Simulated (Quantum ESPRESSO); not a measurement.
**Bilayer BN: surface electronic structure**

How far below the vacuum do the levels of bilayer BN lie, and where along the normal do they sit?

Main program and level: Quantum ESPRESSO 7.5; DFT, PBEsol, plane waves, ultrasoft GBRV pseudopotentials, scalar-relativistic.

This is a report of a sequence of runs, with most program output left out.

The database entry behind the starting cell differs from later determinations by our own check (about 0.3 % short, minor phase), so it need not match the best structure at ambient conditions.

### 1. Starting point

The structure is hexagonal, space group P6_3/mmc (No. 194). Conventional cell: a = 2.498 Å, b = 2.498 Å, c = 6.636 Å, α = 90.00°, β = 90.00°, γ = 120.00°. Nearest to N lie 3 B at 1.44 Å. Nearest to B lie 3 N at 1.44 Å. Farther neighbours and most contacts between anions are not listed.

### 2. The crystal that the slab is cut from: self-consistent run

The crystal itself, as given and without relaxation, is the reference for what the surface changes.

Contents of scf.in:

```
&control
  calculation = 'scf'
  prefix = 'pes'
  outdir = './tmp'
  pseudo_dir = './pp'
  tprnfor = .true.
  tstress = .true.
/
&system
  ibrav = 0
  nat = 4
  ntyp = 2
  ecutwfc = 40.0
  ecutrho = 200.0
  occupations = 'smearing'
  nbnd = 20
  smearing = 'fd'
  degauss = 0.00147
/
&electrons
  conv_thr = 2.4e-08
  mixing_beta = 0.5
  electron_maxstep = 120
/
ATOMIC_SPECIES
N 14.0070 n_pbesol_v1.2.uspp.F.UPF
B 10.8100 b_pbesol_v1.4.uspp.F.UPF
CELL_PARAMETERS angstrom
 2.498240000 0.000000000 0.000000000
 -1.249120000 2.163539305 0.000000000
 0.000000000 0.000000000 6.635700000
ATOMIC_POSITIONS crystal
N 0.666666667 0.333333333 0.250000000
N 0.333333333 0.666666667 0.750000000
B 0.666666667 0.333333333 0.750000000
B 0.333333333 0.666666667 0.250000000
K_POINTS automatic
12 12 4 0 0 0
```

Command:

```bash
$ OMP_NUM_THREADS=1 mpirun -n 4 pw.x -nk 4 -in scf.in > scf.out
```

It took 9.7 s on 4 MPI ranks of Intel Xeon at 2.50GHz (Skylake/Cascade Lake), shared host; 33 s of CPU time.

Numbers from this step:

| Quantity | Value |
| --- | --- |
| free energy | -725.0085 eV |
| Fermi energy | 8.498 eV |
| pressure | 2.547 GPa |
| gap on the k-mesh | 4.192 eV |

At this level the gap is 4.19 eV on the k-mesh of the self-consistent run, which can miss the band edges.

### 3. The crystal that the slab is cut from: levels for the DOS

The levels for the density of states are solved on the fixed potential, without another SCF cycle.

nscf.in, as its differences from scf.in of step 2:

```diff
@@ -1,3 +1,3 @@
 &control
-  calculation = 'scf'
+  calculation = 'nscf'
   prefix = 'pes'
@@ -5,4 +5,3 @@
   pseudo_dir = './pp'
-  tprnfor = .true.
-  tstress = .true.
+  verbosity = 'high'
 /
@@ -23,2 +22,3 @@
   electron_maxstep = 120
+  diago_full_acc = .true.
 /
@@ -37,2 +37,2 @@
 K_POINTS automatic
-12 12 4 0 0 0
+18 18 6 0 0 0
```

Command:

```bash
$ OMP_NUM_THREADS=1 mpirun -n 4 pw.x -nk 4 -in nscf.in > nscf.out
```

It took 13 s on 4 MPI ranks; 48 s of CPU time.

Numbers from this step:

```yaml
fermi_energy: 5.814 eV
```

### 4. Projected DOS and spectra

projwfc.x splits the states by atom and shell, which the spectra need, since each shell has its own cross section.

Contents of projwfc.in:

```
&projwfc
  prefix = 'pes'
  outdir = './tmp'
  filpdos = 'pes'
  ngauss = 0
  degauss = 0.00735
  DeltaE = 0.05
  Emin = -24.19
  Emax = 17.81
/
```

Command:

```bash
$ OMP_NUM_THREADS=1 mpirun -n 4 projwfc.x -nk 4 -in projwfc.in > projwfc.out
```

Wall time 3.2 s (4 MPI ranks).

This step gave:

```
zero of energy                                 : valence-band maximum
gap from the DOS mesh                          : 4.151 eV
share of occupied states in no projected shell : 0.0043 of the occupied states in the window
```

Simulated valence spectra by photon energy, shown to 13 eV, since a deeper line would dwarf them at some energies; the 100 % can be that line's tail at the edge; this run's widths, added to any smearing of the DOS itself: Gaussian 0.3 eV, Lorentzian 0.05 eV. The intensity by binding energy, zero at the valence-band maximum; values in % of the maximum within 13 eV:

```
binding energy (eV)  21.2 eV  60 eV  1486.7 eV  9251.7 eV
               -1.0    0.394  0.419      0.326      0.209
               -0.5    0.875  0.941      0.630      0.304
                0.0     20.9   23.1       13.1       3.53
                0.5     50.7   54.7       30.7       8.26
                1.0     53.2   55.8       31.2       8.73
                1.5     68.2   69.8       39.9       12.6
                2.0     63.2   64.0       40.0       17.1
                2.5     61.4   61.2       38.2       16.3
                3.0     65.7   65.8       48.5       29.0
                3.5     66.8   66.2       47.9       27.9
                4.0     99.4   99.1       79.4       53.5
                4.5     81.4   82.2       78.7       63.4
                5.0     56.7   58.1       65.8       60.0
                5.5     53.7   55.8       69.8       67.4
                6.0     38.5   41.0       55.9       55.4
                6.5     37.0   41.4       73.5       82.6
                7.0     35.3   40.4       75.2       85.3
                7.5     31.2   35.5       68.2       79.1
                8.0     57.9   62.9       94.8       98.7
                8.5     53.6   59.8       88.5       88.0
                9.0     19.4   22.2       33.4       32.7
                9.5    0.792  0.912       1.70       1.92
               10.0    0.359  0.430       1.06       1.34
               10.5    0.230  0.294      0.965       1.31
               11.0    0.166  0.236       1.03       1.48
               11.5        -  0.212       1.22       1.81
               12.0        -  0.213       1.60       2.42
               12.5        -  0.246       2.32       3.58
```

The spectra weight each projected shell by its atomic cross section (Dirac–Hartree–Slater) and angular factor, for unpolarised light with the analyser at 60° from the beam. Broadening, on top of any smearing of the DOS itself: a Gaussian of 0.3 eV and a Lorentzian of 0.05 eV plus 0 times the binding energy (full widths). Curves are cut 10 eV under the photon energy, above any shell that the free atom's threshold puts out of reach, or at the lower edge of the window: 11.2 eV at 21.2 eV, 18.1 eV at 60 eV, 18.1 eV at 1486.7 eV and 18.1 eV at 9251.7 eV. Dipole terms alone, which is rough above 3 keV; no background, satellites or final-state effects.

How the area divides among the shells (%):

| shell | 21.2 eV | 60 eV | 1486.7 eV | 9251.7 eV |
| --- | --- | --- | --- | --- |
| B 2p | 14.6 | 6.9 | 0.5 | 0.1 |
| B 2s | 2.0 | 5.2 | 10.1 | 9.0 |
| N 2p | 83.4 | 73.4 | 12.1 | 2.2 |
| N 2s | 0.0 | 14.5 | 77.3 | 88.7 |

Cross sections used, in Mb an electron:

| shell | 21.2 eV | 60 eV | 1486.7 eV | 9251.7 eV |
| --- | --- | --- | --- | --- |
| B 2p | 1.6 | 0.12 | 2.4e-6 | 1.4e-9 |
| B 2s | 0.80 | 0.29 | 1.4e-4 | 5.0e-7 |
| N 2p | 3.1 | 0.61 | 2.8e-5 | 2.1e-8 |
| N 2s | - | 0.42 | 5.8e-4 | 2.6e-6 |

### 5. Relaxing the atoms

System of this step: BN. The cell holds 4 atoms: 2 N and 2 B. Cell: a = 2.498 Å, b = 2.498 Å, c = 18.318 Å, α = 90.0°, β = 90.0°, γ = 120.0°. It derives from BN. How the cell was made: sheets cut from a layered crystal; 2 sheets. Regions: L1, 2 atoms (1 B and 1 N); L2, 2 atoms (1 B and 1 N). Vacuum lies along c.

The cut or typed positions aren't at rest, and spectra shift with geometry, so the relaxation comes first. A dispersion term is on, which sets the spacing of the sheets.

Contents of relax.in:

```
&control
  calculation = 'relax'
  prefix = 'pes'
  outdir = './tmp'
  pseudo_dir = './pp'
  tprnfor = .true.
  nstep = 45
  forc_conv_thr = 0.00117
/
&system
  ibrav = 0
  nat = 4
  ntyp = 2
  ecutwfc = 40.0
  ecutrho = 200.0
  occupations = 'smearing'
  nbnd = 16
  smearing = 'fd'
  degauss = 0.00147
  vdw_corr = 'dft-d3'
  dftd3_version = 4
/
&electrons
  conv_thr = 2.4e-08
  mixing_beta = 0.3
  electron_maxstep = 120
  mixing_mode = 'local-TF'
/
&ions
/
ATOMIC_SPECIES
N 14.0070 n_pbesol_v1.2.uspp.F.UPF
B 10.8100 b_pbesol_v1.4.uspp.F.UPF
CELL_PARAMETERS angstrom
 2.498240000 0.000000000 0.000000000
 -1.249120000 2.163539305 0.000000000
 0.000000000 0.000000000 18.317850000
ATOMIC_POSITIONS crystal
N 0.333333333 0.666666667 0.590563303
B 0.666666667 0.333333333 0.590563303
N 0.666666667 0.333333333 0.409436697
B 0.333333333 0.666666667 0.409436697
K_POINTS automatic
12 12 1 0 0 0
```

Command:

```bash
$ OMP_NUM_THREADS=1 mpirun -n 4 pw.x -nk 4 -in relax.in > relax.out
```

It took 24 s on 4 MPI ranks.

Hardly anything moved in the relaxation; the energy changed by under 0.2 meV an atom.

This step gave:

| Quantity | Value |
| --- | --- |
| free energy | -725.2710 eV |
| Fermi energy | 1.172 eV |
| gap on the k-mesh | 4.436 eV |

### 6. Self-consistent run

The self-consistent run comes first.

Contents of scf.in:

```
&control
  calculation = 'scf'
  prefix = 'pes'
  outdir = './tmp'
  pseudo_dir = './pp'
  tprnfor = .true.
/
&system
  ibrav = 0
  nat = 4
  ntyp = 2
  ecutwfc = 40.0
  ecutrho = 200.0
  occupations = 'smearing'
  nbnd = 16
  smearing = 'fd'
  degauss = 0.00147
/
&electrons
  conv_thr = 2.4e-08
  mixing_beta = 0.3
  electron_maxstep = 120
  mixing_mode = 'local-TF'
/
ATOMIC_SPECIES
N 14.0070 n_pbesol_v1.2.uspp.F.UPF
B 10.8100 b_pbesol_v1.4.uspp.F.UPF
CELL_PARAMETERS angstrom
 2.498239780 0.000000000 0.000000000
 -1.249119890 2.163538110 0.000000000
 0.000000000 0.000000000 18.317848530
ATOMIC_POSITIONS crystal
N 0.333333330 0.666666670 0.590604190
B 0.666666670 0.333333330 0.590512450
N 0.666666670 0.333333330 0.409395810
B 0.333333330 0.666666670 0.409487550
K_POINTS automatic
12 12 1 0 0 0
```

Command:

```bash
$ OMP_NUM_THREADS=1 mpirun -n 4 pw.x -nk 4 -in scf.in > scf.out
```

Run time: 17 s. Hardware: 4 MPI ranks; 65 s of CPU time.

This step gave:

* free energy: -725.0020 eV
* Fermi energy: 1.171 eV

### 7. Planar potential and vacuum level

pp.x writes the bare plus Hartree potential and average.x takes its planar mean, whose flat part in the vacuum is the vacuum level.

Contents of pp.in:

```
&inputpp
  prefix = 'pes'
  outdir = './tmp'
  filplot = 'v.dat'
  plot_num = 11
/
```

Contents of average.in:

```
1
v.dat
1.0
400
3
3.779
```

Command:

```bash
$ OMP_NUM_THREADS=1 pp.x -in pp.in > pp.out
$ OMP_NUM_THREADS=1 average.x < average.in > average.out
```

It took 4 s on 1 MPI rank.

This step gave:

```
ionisation potential, upper face                                    : 5.902 eV
upper vacuum level less the lowest empty level (Kohn–Sham affinity) : 1.499 eV
ionisation potential, lower face                                    : 5.902 eV
gap on the path                                                     : 4.403 eV
```

From the valence-band maximum. Table of planar mean, electrostatic potential by z:

| z (Å) | planar mean, electrostatic potential (eV) |
| --- | --- |
| 0 | 5.90 |
| 1 | 5.90 |
| 2 | 5.90 |
| 3 | 5.90 |
| 4 | 5.90 |
| 5 | 5.89 |
| 6 | 5.51 |
| 7 | -6.21 |
| 8 | -6.24 |
| 9 | 5.41 |
| 10 | 1.76 |
| 11 | -22.0 |
| 12 | 4.72 |
| 13 | 5.87 |
| 14 | 5.90 |
| 15 | 5.90 |
| 16 | 5.90 |
| 17 | 5.90 |
| 18 | 5.90 |

### 8. Bands by layer

The bands are solved at chosen points on the fixed potential, and their plane-wave coefficients give each state's share by layer.

Contents of bands.in:

```
&control
  calculation = 'bands'
  prefix = 'pes'
  outdir = './tmp'
  pseudo_dir = './pp'
  verbosity = 'high'
/
&system
  ibrav = 0
  nat = 4
  ntyp = 2
  ecutwfc = 40.0
  ecutrho = 200.0
  occupations = 'smearing'
  nbnd = 16
  smearing = 'fd'
  degauss = 0.00147
/
&electrons
  conv_thr = 2.4e-08
  mixing_beta = 0.3
  electron_maxstep = 120
  mixing_mode = 'local-TF'
  diago_full_acc = .true.
/
ATOMIC_SPECIES
N 14.0070 n_pbesol_v1.2.uspp.F.UPF
B 10.8100 b_pbesol_v1.4.uspp.F.UPF
CELL_PARAMETERS angstrom
 2.498239780 0.000000000 0.000000000
 -1.249119890 2.163538110 0.000000000
 0.000000000 0.000000000 18.317848530
ATOMIC_POSITIONS crystal
N 0.333333330 0.666666670 0.590604190
B 0.666666670 0.333333330 0.590512450
N 0.666666670 0.333333330 0.409395810
B 0.333333330 0.666666670 0.409487550
K_POINTS crystal
48
 0.33333333 0.33333333 0.00000000 1
 0.31666667 0.31666667 0.00000000 1
 0.30000000 0.30000000 0.00000000 1
 0.28333333 0.28333333 0.00000000 1
 0.26666667 0.26666667 0.00000000 1
 0.25000000 0.25000000 0.00000000 1
 ! [... 40 more points ...]
 0.36666667 0.26666667 0.00000000 1
 0.35000000 0.30000000 0.00000000 1
```

Command:

```bash
$ OMP_NUM_THREADS=1 mpirun -n 4 pw.x -nk 4 -in bands.in > bands.out
```

Wall time 17 s (4 MPI ranks).

A(k,E), total over k along the path and E. Zero: valence-band maximum.

Values in eV⁻¹, 12 rows by 16 columns, each cell a mean:
```
0.01 0.02 0.44 1.79 1.41 0.76 0.26 0.42 1.25 1.58 1.29 0.21 0.01 0.01 0.01 0.01
0.02 0.05 0.82 1.59 1.06 0.99 1.40 1.27 0.78 1.52 1.44 0.14 0.03 0.03 0.02 0.02
0.08 0.56 0.76 0.23 1.32 1.38 0.98 1.16 1.55 0.72 0.39 0.81 0.13 0.11 0.09 0.07
1.27 0.99 0.07 0.05 0.22 0.99 1.42 1.24 0.53 0.08 0.05 0.68 1.06 1.09 1.24 1.24
0.30 0.09 0.02 0.03 0.05 0.10 0.17 0.13 0.06 0.03 0.03 0.08 0.46 0.45 0.32 0.33
0.05 0.03 0.02 0.02 0.03 0.04 0.05 0.05 0.03 0.02 0.02 0.03 0.05 0.05 0.05 0.05
0.06 0.03 0.02 0.02 0.03 0.04 0.05 0.04 0.03 0.02 0.02 0.03 0.04 0.04 0.05 0.06
0.65 0.13 0.03 0.02 0.03 0.06 0.09 0.07 0.04 0.03 0.03 0.05 0.09 0.11 0.26 0.68
0.93 1.06 0.17 0.04 0.06 0.22 0.76 0.43 0.11 0.05 0.06 0.40 0.99 1.21 1.28 0.91
0.06 0.44 0.88 0.17 0.43 2.22 2.40 2.56 1.29 0.22 0.46 1.02 0.61 0.35 0.12 0.06
0.02 0.04 0.58 1.15 1.86 0.87 0.15 0.33 1.52 1.81 1.50 0.40 0.14 0.07 0.03 0.02
0.01 0.02 0.26 1.88 1.75 0.53 0.16 0.33 1.13 1.50 1.27 1.41 1.38 0.61 0.01 0.01
```
Columns: k along the path (Å⁻¹) from 0 to 3.97; rows upwards: E (eV) from -4.45 to 8.95.

A(k,E), top over k along the path and E. Zero: valence-band maximum.

Ten even steps from '_' (0.00 eV⁻¹) to '@' (1.84 eV⁻¹), each cell a mean:
```
__________::::::..______________..::::::..__________________
__________::::....::..______..::....::::____________________
__________--==..____..::::::..____..--==..__________________
________::....--..______________..::::..::__________________
______::::____..::::..______..::::..____::..________________
____::::________..::::::::::::::..________::::______________
------______________::::::::::..__________..::::::::--------
::..________________________________________..::::::::::::::
____________________________________________________________
____________________________________________________________
____________________________________________________________
____________________________________________________________
____________________________________________________________
____________________________________________________________
==--..______________________________________________..::--==
..::--..________________..__________________..::::------::..
____..::..__________::##@@##::____________::------::..______
______..::..______--%%**--**%%++..______::::..______________
________..::..__==**--______--++++--..::::..________________
__________::::++====__________----==##--::__________________
__________..++++++..__________..++----**++--....____________
__________----++--::..______..::--==..__..--++++++..________
```
Columns: k along the path (Å⁻¹) from 0 to 3.97; rows upwards: E (eV) from -4.45 to 8.95.

A(k,E), middle over k along the path and E. Zero: valence-band maximum.

Values in eV⁻¹, 12 rows by 16 columns, each cell a mean:
```
0.002 0.003 0.075 0.248 0.221 0.113 0.036 0.062 0.185 0.227 0.160 0.040 0.002 0.002 0.002 0.002
0.004 0.009 0.139 0.179 0.090 0.122 0.179 0.161 0.082 0.139 0.234 0.023 0.005 0.005 0.004 0.004
0.014 0.097 0.132 0.027 0.110 0.084 0.070 0.075 0.105 0.077 0.071 0.145 0.022 0.018 0.017 0.013
0.233 0.180 0.013 0.006 0.024 0.099 0.116 0.111 0.060 0.009 0.009 0.142 0.199 0.204 0.231 0.228
0.055 0.015 0.004 0.003 0.004 0.009 0.018 0.013 0.006 0.003 0.004 0.016 0.110 0.104 0.066 0.062
0.009 0.005 0.003 0.002 0.002 0.003 0.004 0.004 0.003 0.002 0.002 0.005 0.009 0.009 0.008 0.009
0.008 0.005 0.002 0.002 0.002 0.002 0.002 0.002 0.002 0.002 0.002 0.004 0.006 0.006 0.007 0.008
0.080 0.017 0.004 0.002 0.002 0.002 0.002 0.002 0.002 0.002 0.003 0.006 0.011 0.014 0.031 0.084
0.121 0.137 0.020 0.004 0.002 0.004 0.011 0.007 0.003 0.003 0.006 0.045 0.123 0.158 0.171 0.117
0.008 0.074 0.119 0.017 0.010 0.036 0.034 0.040 0.022 0.009 0.050 0.149 0.094 0.053 0.017 0.008
0.003 0.007 0.106 0.116 0.050 0.019 0.004 0.008 0.034 0.077 0.154 0.050 0.008 0.006 0.004 0.003
0.001 0.002 0.017 0.156 0.117 0.052 0.015 0.033 0.082 0.157 0.083 0.029 0.026 0.014 0.002 0.001
```
Columns: k along the path (Å⁻¹) from 0 to 3.97; rows upwards: E (eV) from -4.45 to 8.95.

Peaks of A(k,E) at the labelled points: for each region the eleven nearest the zero at most, each over 6 % of that point's highest, and the highest may be left out; weight and spread sum the levels within three half widths or 0.3 eV, so near peaks share levels. Peaks of the spectral function:

| point | weight on | E (eV) | A (1/eV) | weight near the peak | rms spread of levels (eV) |
| --- | --- | --- | --- | --- | --- |
| K | total | -0.01 | 3.182 | 2 | 0 |
| K | total | 4.71 | 3.183 | 2 | 0 |
| K | top | -0.01 | 1.391 | 0.874 | 0 |
| K | top | 4.71 | 1.3 | 0.817 | 0 |
| K | middle | -0.01 | 0.4 | 0.251 | 0 |
| K | middle | 4.71 | 0.584 | 0.367 | 0 |
| Γ | total | -1.27 | 6.355 | 4 | 0.009 |
| Γ | total | 4.85 | 1.845 | 2 | 0.288 |
| Γ | total | 5.43 | 2.061 | 3 | 0.42 |
| Γ | total | 5.87 | 1.97 | 2 | 0.225 |
| Γ | total | 7.51 | 3.073 | 2 | 0.046 |
| Γ | top | -1.27 | 3.133 | 1.973 | 0.009 |
| Γ | top | 4.85 | 0.634 | 0.731 | 0.288 |
| Γ | top | 5.43 | 0.691 | 0.799 | 0.342 |
| Γ | top | 7.51 | 0.605 | 0.393 | 0.046 |
| Γ | middle | -1.27 | 0.087 | 0.055 | 0.009 |
| Γ | middle | 4.85 | 0.235 | 0.153 | 0.146 |
| Γ | middle | 5.87 | 0.142 | 0.089 | 0.145 |
| Γ | middle | 7.55 | 0.424 | 0.266 | 0.019 |
| M | total | -4.11 | 3.175 | 2 | 0.017 |
| M | total | -1.17 | 1.811 | 2 | 0.265 |
| M | total | -0.65 | 1.807 | 2 | 0.265 |
| M | total | 4.43 | 1.709 | 1 | 0 |
| M | total | 5.15 | 1.711 | 1 | 0 |
| M | top | -4.11 | 1.559 | 0.983 | 0.017 |
| M | top | -1.17 | 0.761 | 0.863 | 0.265 |
| M | top | -0.65 | 0.801 | 0.863 | 0.265 |
| M | top | 4.43 | 0.647 | 0.375 | 0 |
| M | top | 5.15 | 0.717 | 0.422 | 0 |
| M | middle | -4.11 | 0.057 | 0.035 | 0.016 |
| M | middle | -1.17 | 0.29 | 0.275 | 0.258 |
| M | middle | -0.67 | 0.205 | 0.275 | 0.258 |
| M | middle | 4.43 | 0.415 | 0.249 | 0 |
| M | middle | 5.15 | 0.277 | 0.156 | 0 |

States with weight above 0.08 nearest the zero at K of the zone, within the window kept, -4.7 to 9.2 eV (levels that the program groups as degenerate share a row):

| E (eV) | weight, total | weight, top | weight, middle |
| --- | --- | --- | --- |
| 0.00 | 2.00 | 0.87 | 0.25 |
| 4.72 | 2.00 | 0.82 | 0.37 |

States with weight above 0.08 nearest the zero at Γ of the zone, within the window kept, -4.7 to 9.2 eV (levels that the program groups as degenerate share a row):

```
E (eV)  weight, total  weight, top  weight, middle
 -1.28           2.00         0.99            0.03
 -1.26           2.00         0.99            0.03
  4.85           1.00         0.35            0.14
  5.43           1.00         0.38            0.01
  5.88           1.00         0.07            0.08
  7.47           1.00         0.17            0.01
  7.56           1.00         0.23            0.26
```

States with weight above 0.08 nearest the zero at M of the zone, within the window kept, -4.7 to 9.2 eV (levels that the program groups as degenerate share a row):

| E (eV) | weight, total | weight, top | weight, middle |
| --- | --- | --- | --- |
| -4.12 | 1.00 | 0.49 | 0.02 |
| -4.09 | 1.00 | 0.49 | 0.02 |
| -1.18 | 1.00 | 0.42 | 0.17 |
| -0.65 | 1.00 | 0.45 | 0.11 |
| 4.44 | 1.00 | 0.38 | 0.25 |
| 5.16 | 1.00 | 0.42 | 0.16 |

### 9. Results

```
ionisation potential          : 5.90 eV
electron affinity (Kohn–Sham) : 1.50 eV
```

**Reading.** The valence top of bilayer BN lies 5.90 eV below the vacuum and the lowest empty level 1.50 eV. The gap on the path is indirect, from a point between K and Γ to M. The scalar-relativistic gap is 0.24 eV wider than in the crystal as given, the usual direction, since the bands that disperse along the stacking narrow in few sheets; relaxation of the sheet may add to it. The in-plane lattice is the parent's, not this functional's own, and band edges are sensitive to such strain. Where the k-mesh misses a band edge that the path finds, ionisation potential and affinity are moved to the path's edges (step: bands potential). The affinity uses the Kohn–Sham gap, which is too small, so the true affinity is lower and the true ionisation potential usually higher.

[Logs are printed without paths, hosts, clocks, repeated set-up lines and the standing remarks that a program may print on its own settings, such as how far it seeks lower states.]

[Hosts, paths, dates, database ids (printed as entryN), source tags and the programs' standing remarks are cut or masked in the printed files.]

[Maps of the electrostatic potential energy from the unnamed code leave out the sawtooth potential of an applied field or a dipole correction, so their vacuum need not be flat; work functions include it.]
